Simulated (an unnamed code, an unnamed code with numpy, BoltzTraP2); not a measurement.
# AgCl: band edges, effective masses and transport, part 2 of 2

How do electrons and holes move in AgCl? Find the band edges, their curvature and the transport coefficients against doping.

unnamed code; DFT PBEsol, scalar-relativistic, plane waves, PAW.

So far, gap on the ground-state mesh (eV): step 2 (a first look on a coarse mesh) 0.608; step 3 (relaxing the atoms, k-mesh 8×8×6, smearing width 0.02 eV) 0.624; step 5 (k-mesh 8×8×6, smearing width 0.01 eV, other band count) 0.624.

The database entry behind the starting cell lists a pressure of 8.6 GPa, so it need not match the best structure at ambient conditions.

### 6. Boltzmann transport at constant relaxation time

The bands are interpolated by star functions and summed on a fine mesh. With rigid bands and one relaxation time τ, the Seebeck coefficient is free of τ and the conductivities scale with it.

This step: DFT PBEsol, scalar-relativistic, plane waves, PAW (unnamed code with numpy post-processing).

This step gave:

* hole density-of-states mass at 300 K: 1.46 m_e, all valleys
* electron density-of-states mass at 300 K: 0.255 m_e, all valleys; rough where light
* gap used: 0.6241 eV

Rigid bands, constant relaxation time; rows that the mesh does not resolve are left out. Transport, by row:

```csv
T (K),"doping (cm^-3, + holes)",mu - E_VBM (eV),S x (uV/K),S y (uV/K),S z (uV/K),sigma/tau x (1/(Ω m s)),sigma/tau y (1/(Ω m s)),sigma/tau z (1/(Ω m s)),kappa_e/tau x (W/(m K s)),kappa_e/tau y (W/(m K s)),kappa_e/tau z (W/(m K s)),S² sigma/tau x (W/(m K² s)),S² sigma/tau y (W/(m K² s)),S² sigma/tau z (W/(m K² s)),"R_H, B along z (cm³/C)",Lorenz number (1e-8 V²/K²),conductivity mass (m_e),minority/majority carriers,mean S with tau ~ 1/DOS (uV/K)
300,-1.00e21,1.74,-8.7,-2.6,-5.3,6.88e19,7.25e19,6.24e19,4.98e14,5.44e14,4.91e14,5.17e9,4.87e8,1.73e9,-0.00617,2.51,0.415,2.60e-31,-1.2
300,-3.00e20,1.192,-18.5,-25.4,-16.5,2.64e19,2.81e19,2.52e19,1.88e14,2.02e14,1.68e14,9.06e9,1.82e10,6.87e9,-0.0206,2.34,0.318,1.40e-21,-7.9
300,1.00e17,0.1574,782,762.8,783.5,4.12e15,6.20e15,3.10e14,2.84e10,3.65e10,3.85e9,2.52e9,3.61e9,1.90e8,61.5,2.15,0.795,4.70e-7,671.6
300,1.00e18,0.0977,583.9,564.6,585.8,4.12e16,6.19e16,3.09e15,2.84e11,3.65e11,3.84e10,1.40e10,1.97e10,1.06e9,6.15,2.15,0.796,4.60e-9,473.6
300,3.00e18,0.069,489.9,470.5,492.7,1.23e17,1.86e17,9.22e15,8.50e11,1.09e12,1.15e11,2.96e10,4.11e10,2.24e9,2.05,2.16,0.797,5.10e-10,379.9
300,1.00e19,0.0369,388.4,368.6,394.2,4.08e17,6.15e17,3.02e16,2.83e12,3.62e12,3.86e11,6.15e10,8.36e10,4.69e9,0.614,2.16,0.803,4.40e-11,279.3
300,3.00e19,0.0057,299.5,278.7,314.1,1.20e18,1.82e18,8.64e16,8.42e12,1.07e13,1.17e12,1.08e11,1.41e11,8.52e9,0.204,2.18,0.817,4.40e-12,193.2
300,1.00e20,-0.0339,211.5,187.5,254.9,3.81e18,5.78e18,2.60e17,2.77e13,3.50e13,3.99e12,1.70e11,2.03e11,1.69e10,0.0604,2.26,0.858,2.90e-13,113.7
300,3.00e20,-0.0816,147.3,118.8,247.5,1.08e19,1.53e19,7.76e17,8.18e13,1.05e14,1.22e13,2.34e11,2.17e11,4.75e10,0.0199,2.47,0.943,1.50e-14,55.2
300,1.00e21,-0.1548,95.4,86.7,223.5,3.47e19,3.91e19,4.83e18,2.46e14,3.13e14,4.06e13,3.16e11,2.95e11,2.41e11,0.00607,2.54,1.07,2.70e-16,21.6
600,-3.00e20,1.187,-37,-37.6,-37.7,2.61e19,2.79e19,2.42e19,3.70e14,3.96e14,3.43e14,3.57e10,3.95e10,3.43e10,-0.0207,2.37,0.325,7.30e-11,-16.9
600,-1.00e20,0.9054,-71.7,-72.5,-72.5,9.77e18,1.04e19,8.91e18,1.31e14,1.39e14,1.20e14,5.03e10,5.45e10,4.68e10,-0.0624,2.24,0.291,5.00e-8,-42.1
600,-1.00e19,0.6463,-216.5,-217.3,-216.8,1.06e18,1.12e18,9.62e17,1.23e13,1.30e13,1.11e13,4.98e10,5.27e10,4.52e10,-0.625,1.93,0.269,7.50e-5,-173.2
600,-3.00e18,0.5711,-313.8,-314.4,-314.4,3.22e17,3.38e17,2.91e17,3.75e12,4.00e12,3.30e12,3.17e10,3.34e10,2.88e10,-2.08,1.94,0.267,0.0011,-266
600,-1.00e18,0.511,-401.4,-400.9,-405.7,1.09e17,1.14e17,9.83e16,1.70e12,1.92e12,1.18e12,1.76e10,1.84e10,1.62e10,-6.13,2.49,0.266,0.01,-356.4
600,-1.00e17,0.4158,-390.7,-354,-528.5,2.00e16,2.16e16,1.64e16,3.00e12,3.75e12,7.34e11,3.06e9,2.71e9,4.59e9,-27.4,21.5,-,0.39,-505.5
600,1.00e17,0.3676,39.5,120.7,-449.3,1.28e16,1.50e16,7.23e15,4.52e12,5.25e12,1.33e12,19900000,2.18e8,1.46e9,-17.4,52.9,-,0.4,-555.3
600,1.00e18,0.274,672.1,664,581.5,3.62e16,4.78e16,6.35e15,2.04e12,2.25e12,1.55e12,1.63e10,2.11e10,2.15e9,5.3,10.8,0.945,0.011,-67.8
600,3.00e18,0.2176,621.4,603.8,733,1.04e17,1.39e17,1.61e16,2.00e12,2.49e12,8.70e11,4.03e10,5.06e10,8.67e9,2.02,3.44,0.979,0.0012,369.1
600,1.00e19,0.155,523.5,504.8,663.9,3.46e17,4.60e17,5.29e16,5.02e12,6.61e12,1.17e12,9.49e10,1.17e11,2.33e10,0.616,2.48,0.984,1.10e-4,386.9
600,3.00e19,0.0971,430.9,412.2,573.4,1.03e18,1.37e18,1.60e17,1.45e13,1.93e13,3.01e12,1.92e11,2.33e11,5.25e10,0.205,2.39,0.989,1.20e-5,306.2
600,1.00e20,0.0312,332.3,314.3,473.1,3.40e18,4.46e18,5.50e17,4.72e13,6.33e13,9.59e12,3.76e11,4.40e11,1.23e11,0.0614,2.38,1,9.80e-7,211
600,3.00e20,-0.0348,249.4,234.3,382.2,9.96e18,1.26e19,1.81e18,1.35e14,1.82e14,2.75e13,6.19e11,6.93e11,2.64e11,0.0203,2.35,1.04,9.10e-8,133.2
600,1.00e21,-0.1213,171,167.2,273.9,3.13e19,3.70e19,7.80e18,3.99e14,5.29e14,9.37e13,9.15e11,1.04e12,5.86e11,0.00603,2.24,1.11,5.10e-9,72
900,-3.00e20,1.179,-55.3,-55.4,-56.4,2.58e19,2.76e19,2.40e19,5.33e14,5.70e14,4.96e14,7.88e10,8.48e10,7.63e10,-0.0207,2.3,0.328,4.40e-7,-26.4
900,-1.00e20,0.8914,-102.9,-103.6,-104.1,9.60e18,1.02e19,8.78e18,1.83e14,1.95e14,1.69e14,1.02e11,1.10e11,9.51e10,-0.0625,2.13,0.296,5.40e-5,-64.9
900,-3.00e19,0.709,-180.3,-181.1,-181.7,3.05e18,3.22e18,2.77e18,5.58e13,5.96e13,4.97e13,9.90e10,1.06e11,9.13e10,-0.208,2.03,0.281,0.0019,-137.3
900,-1.00e19,0.5974,-256.8,-256.4,-263.1,1.06e18,1.12e18,9.60e17,2.71e13,3.03e13,1.93e13,7.01e10,7.38e10,6.65e10,-0.6,2.71,0.275,0.023,-217.5
900,-3.00e18,0.5097,-284.4,-274.6,-328,4.11e17,4.37e17,3.58e17,3.32e13,3.96e13,1.47e13,3.32e10,3.30e10,3.86e10,-1.45,8.05,-,0.2,-298.6
900,-1.00e18,0.4685,-227.8,-204.1,-334.2,2.74e17,2.96e17,2.24e17,4.51e13,5.38e13,1.80e13,1.42e10,1.23e10,2.50e10,-1.88,16.4,-,0.56,-338.5
900,-1.00e17,0.4478,-161.7,-128.7,-319.4,2.32e17,2.54e17,1.78e17,5.21e13,6.16e13,2.10e13,6.06e9,4.21e9,1.82e10,-1.92,22.5,-,0.94,-357.6
900,1.00e17,0.4432,-142.7,-107.6,-313.6,2.25e17,2.47e17,1.70e17,5.36e13,6.32e13,2.18e13,4.58e9,2.86e9,1.67e10,-1.9,24,-,0.94,-361.7
900,1.00e18,0.4228,-41.6,1.3,-273.5,2.02e17,2.26e17,1.39e17,5.92e13,6.87e13,2.56e13,3.50e8,356000,1.04e10,-1.65,30.1,-,0.56,-378.5
900,3.00e18,0.3835,200.1,242.9,-112.4,1.95e17,2.28e17,1.04e17,6.15e13,6.89e13,3.31e13,7.81e9,1.35e10,1.32e9,-0.657,34.4,-,0.21,-400.6
900,1.00e19,0.3057,496.1,503.7,387.9,3.41e17,4.20e17,1.11e17,3.95e13,4.33e13,3.17e13,8.38e10,1.07e11,1.67e10,0.356,14.6,0.998,0.028,-320.2
900,3.00e19,0.2218,494,488.2,564.7,9.18e17,1.14e18,2.55e17,2.86e13,3.47e13,1.74e13,2.24e11,2.73e11,8.14e10,0.192,3.87,1.1,0.0033,66.5
900,1.00e20,0.1267,404.1,397,503.6,3.00e18,3.73e18,8.32e17,5.64e13,7.47e13,1.83e13,4.90e11,5.88e11,2.11e11,0.0605,2.19,1.12,2.90e-4,247
900,3.00e20,0.0363,315.1,309.6,411.5,8.86e18,1.09e19,2.58e18,1.55e14,2.06e14,4.46e13,8.79e11,1.04e12,4.37e11,0.0201,2.02,1.14,3.00e-5,199.1
900,1.00e21,-0.0732,223.4,222.6,303.7,2.82e19,3.40e19,9.51e18,4.76e14,6.18e14,1.52e14,1.41e12,1.69e12,8.78e11,0.00591,1.93,1.18,2.20e-6,127.6
```

Mean of the diagonal. Table of Seebeck coefficient by p-type doping:

```csv
p-type doping (cm^-3),300 K (μV/K),600 K (μV/K),900 K (μV/K)
1.0e17,776,-96.4,-188
1.0e18,578,639,-105
3.0e18,484,653,110
1.0e19,384,564,463
3.0e19,297,472,516
1.0e20,218,373,435
3.0e20,171,289,345
1.0e21,135,204,250
```

Density of states against energy, zero at the valence-band maximum; read off at these points:

```csv
energy (eV),density of states (states/eV/cell)
-1.50,4.54
-1.40,4.90
-1.30,4.67
-1.20,4.25
-1.10,4.04
-1.00,4.01
-0.90,4.10
-0.88,4.29
-0.80,4.14
-0.70,4.16
-0.60,3.82
-0.50,3.99
-0.40,3.36
-0.30,3.23
-0.20,1.41
-0.10,0.375
0.00,0.012
0.10,0
0.20,0
0.30,0
0.40,0
0.50,0
0.60,0
0.70,0.0180
0.80,0.023
0.90,0.025
1.00,0.023
1.10,0.048
1.20,0.0820
1.30,0.069
1.40,0.0710
1.50,0.107
1.60,0.104
1.70,0.142
1.80,0.103
1.90,0.165
2.00,0.172
2.10,0.202
```

The hot, lightly doped rows show conduction by both carriers. Its onset is set by the gap, which a semilocal level does not get right.

Settings: bands on 12×12×8 points, 1973 star functions (5 a point), sums on 63×55×42; no shift of the gap.

The thermal density-of-states mass of electrons, 0.26 mₑ, agrees with 0.25 mₑ from the curvature and the valley count.

### 7. The same bands in BoltzTraP2

BoltzTraP2 reads the same dense bands, as an independent check.

This step: DFT PBEsol, scalar-relativistic, plane waves, PAW; rigid bands, constant relaxation time (BoltzTraP2 26.3.1).

On the command line:

```sh
$ btp2 -vv -n 2 interpolate -m 3 -e -0.1 -E 0.1 boltztrap.boltztrap
$ btp2 -vv -n 2 integrate interpolation.bt2 200:900:200
```

Elapsed: 6 s, on 2 threads of Intel Xeon Platinum 8375C at 2.90GHz (Ice Lake), shared host; peak memory 0.66 GiB; 6.1 s of CPU time.

Resolved: 1.6 or more steps of the interpolation mesh to the thermal or Fermi wavevector, and some 400 points in the thermal shell; interpolated between the rows of .condtens and .halltens to the stated doping. Transport, by row, the first 40 of 48 rows:

```csv
T (K),"doping (cm^-3, + holes)",mu - E_VBM (eV),S x (uV/K),S y (uV/K),S z (uV/K),sigma/tau x (1/(Ω m s)),sigma/tau y (1/(Ω m s)),sigma/tau z (1/(Ω m s)),kappa_e/tau x (W/(m K s)),kappa_e/tau y (W/(m K s)),kappa_e/tau z (W/(m K s)),"R_H xyz, B along z (cm³/C)",resolved by the mesh
200,-1.00e21,1.741,8.8,-40.5,-12.4,6.64e19,7.37e19,8.94e19,2.24e14,3.16e14,3.60e14,-0.00629,no
200,-3.00e20,1.213,-74.7,-64.3,-57.2,2.79e19,2.28e19,2.97e19,1.07e14,1.09e14,1.30e14,-0.026,no
200,-1.00e20,0.9316,-40.9,-152.9,-59.5,1.00e19,5.55e18,1.04e19,4.91e13,2.91e13,5.56e13,-0.126,no
200,-3.00e19,0.7579,-78.9,-91.5,-70.1,3.85e18,4.68e18,3.80e18,1.32e13,1.48e13,7.85e12,-0.147,no
200,-1.00e19,0.6951,-98.3,-135,-61.8,1.54e18,1.50e18,1.50e18,4.16e12,3.68e12,5.04e12,-0.489,no
200,-1.00e18,0.613,-484.1,-529.5,-436.4,2.88e16,2.16e16,4.12e16,4.00e10,3.35e10,4.95e10,-34.2,no
200,1.00e18,0.0523,480.1,632.3,441.4,4.94e16,3.03e16,4.03e15,2.13e11,8.83e10,1.51e10,15.3,no
200,1.00e19,0.0103,293.8,424.6,251.5,4.74e17,3.37e17,3.75e16,2.11e12,9.96e11,1.57e11,1.36,no
200,3.00e19,-0.0132,219.7,312.5,179.4,1.33e18,1.23e18,9.73e16,6.08e12,3.75e12,4.78e11,0.366,no
200,1.00e20,-0.0463,145.9,181.8,133.9,3.93e18,5.62e18,2.49e17,1.94e13,1.96e13,1.43e12,0.0736,no
200,3.00e20,-0.0917,117.3,89.6,122.9,1.10e19,2.04e19,6.20e17,5.41e13,6.07e13,5.26e12,0.0161,no
200,1.00e21,-0.1606,61.6,42.6,175.7,3.30e19,3.11e19,3.52e18,1.85e14,2.41e14,2.33e13,0.00848,no
400,-1.00e21,1.739,8.8,-40.2,-3.2,6.12e19,7.18e19,7.99e19,6.92e14,6.92e14,6.02e14,-0.00641,no
400,-3.00e20,1.202,-78.4,-57.5,-72.9,2.53e19,2.27e19,2.66e19,2.27e14,2.61e14,1.99e14,-0.0255,no
400,-1.00e20,0.9193,-78.7,-117.2,-74.4,9.83e18,7.97e18,1.02e19,9.60e13,1.05e14,7.92e13,-0.0838,no
400,-3.00e19,0.7487,-92.5,-88.2,-85.2,3.40e18,4.02e18,2.95e18,2.41e13,2.20e13,2.31e13,-0.17,no
400,-1.00e19,0.6756,-178.4,-193.2,-160.1,1.21e18,1.30e18,1.15e18,7.40e12,6.63e12,7.66e12,-0.546,no
400,-1.00e18,0.5721,-407,-428.9,-380.6,9.13e16,9.05e16,9.70e16,4.63e11,4.04e11,5.00e11,-7.95,no
400,1.00e18,0.1516,633,652.2,726.4,3.94e16,4.87e16,3.36e15,3.99e11,3.30e11,7.43e10,7.61,no
400,1.00e19,0.0713,436.9,453.1,534.3,3.91e17,4.92e17,3.34e16,3.97e12,3.36e12,7.36e11,0.746,no
400,3.00e19,0.0313,346.9,356.8,450.5,1.16e18,1.50e18,9.94e16,1.18e13,1.04e13,2.17e12,0.24,no
400,1.00e20,-0.0168,256.1,250.5,375.6,3.73e18,5.20e18,3.32e17,3.77e13,3.79e13,6.85e12,0.0654,no
400,3.00e20,-0.0697,185.6,160,324.7,1.08e19,1.53e19,1.11e18,1.05e14,1.28e14,1.86e13,0.0197,no
400,1.00e21,-0.1455,123.3,113.9,244.8,3.34e19,3.83e19,6.01e18,3.14e14,4.42e14,5.81e13,0.00644,no
600,-1.00e21,1.737,-4.7,-38,-8.3,6.47e19,7.25e19,7.36e19,1.07e15,1.05e15,8.43e14,-0.00629,no
600,-3.00e20,1.192,-67.4,-50.2,-68.3,2.53e19,2.42e19,2.50e19,3.63e14,4.40e14,3.09e14,-0.0238,no
600,-1.00e20,0.9084,-86.4,-106.5,-81.8,9.92e18,9.49e18,9.59e18,1.27e14,1.44e14,1.06e14,-0.0689,no
600,-3.00e19,0.7367,-130.2,-120.4,-130.8,3.18e18,3.53e18,2.80e18,3.78e13,3.81e13,3.68e13,-0.193,no
600,-1.00e19,0.6483,-219.3,-220.7,-210,1.11e18,1.21e18,1.03e18,1.10e13,1.03e13,1.12e13,-0.574,no
600,-1.00e18,0.5127,-418.8,-424.4,-408.7,1.06e17,1.12e17,1.02e17,1.44e12,1.50e12,1.07e12,-6.25,no
600,1.00e18,0.274,672.7,676.1,579.6,3.65e16,4.66e16,6.38e15,1.98e12,2.14e12,1.55e12,5.78,no
600,1.00e19,0.155,521.3,515.9,662.6,3.50e17,4.50e17,5.32e16,5.13e12,5.83e12,1.19e12,0.664,no
600,3.00e19,0.0971,428.9,422.1,572.3,1.04e18,1.35e18,1.61e17,1.48e13,1.72e13,3.07e12,0.22,no
600,1.00e20,0.0311,330.8,320.5,472.2,3.43e18,4.47e18,5.53e17,4.80e13,5.79e13,9.74e12,0.0642,no
600,3.00e20,-0.0349,248.6,234.3,381.7,1.00e19,1.29e19,1.82e18,1.36e14,1.77e14,2.78e13,0.0207,no
600,1.00e21,-0.1213,170.7,164.7,274.1,3.13e19,3.76e19,7.82e18,4.01e14,5.40e14,9.41e13,0.00616,no
800,-1.00e21,1.733,-16.4,-36.8,-16.4,6.66e19,7.29e19,6.96e19,1.37e15,1.39e15,1.12e15,-0.0062,no
800,-3.00e20,1.184,-63.9,-54.5,-66.5,2.56e19,2.56e19,2.44e19,4.75e14,5.68e14,4.17e14,-0.0224,no
800,-1.00e20,0.8975,-98.2,-110.1,-95.4,9.80e18,1.00e19,9.15e18,1.59e14,1.72e14,1.42e14,-0.0643,no
800,-3.00e19,0.7191,-164.8,-158.4,-166.9,3.08e18,3.31e18,2.77e18,4.97e13,5.45e13,4.62e13,-0.203,no
```

### 8. Results

```
gap                                                      : 0.624 eV, indirect
valence-band maximum                                     : A
conduction-band minimum                                  : Γ
electron masses (mₑ)                                     : 0.234, 0.235, 0.293
hole masses (mₑ)                                         : 0.363, 0.482, 11.2
Seebeck coefficient at 300 K, p-type 1e19 cm⁻³ (x, y, z) : 388, 369, 394 µV/K
```

**Reading.** AgCl has an indirect gap of 0.62 eV at this level, from A to Γ, with conductivity masses of 0.25 mₑ (from the curvature) for electrons and 0.61 mₑ for holes. At low doping and high temperature, carriers excited across this gap cut the Seebeck coefficient and raise the Lorenz number. Between 1e17 and 1e18 cm⁻³ the Seebeck coefficient of holes falls by 198 µV/K, the (k/e) ln 10 = 198 µV/K a decade of a non-degenerate gas. At 300 K and 1e18 cm⁻³ the holes give a Lorenz number of 2.15e-8 V²/K², against 1.86e-8 for one parabolic band: non-parabolic or further bands raise it, and so does an edge that the interpolation resolves poorly, so the value is rough. Semilocal functionals usually give gaps that are too small, and light masses that are too light along with them. Spin–orbit coupling is left out, which can shift and split bands of the heavier elements. The cell is held at the given size, where this functional leaves a pressure of 4.2 GPa; gaps, masses and elastic constants belong to that cell.

[Launcher and loader lines and one remark on files are left out of these logs.]

[Logs are printed without paths, hosts, clocks, repeated set-up lines and the standing remarks that a program may print on its own settings, such as how far it seeks lower states.]

[Hosts, paths, dates, database ids (printed as entryN), source tags and the programs' standing remarks are cut or masked in the printed files.]
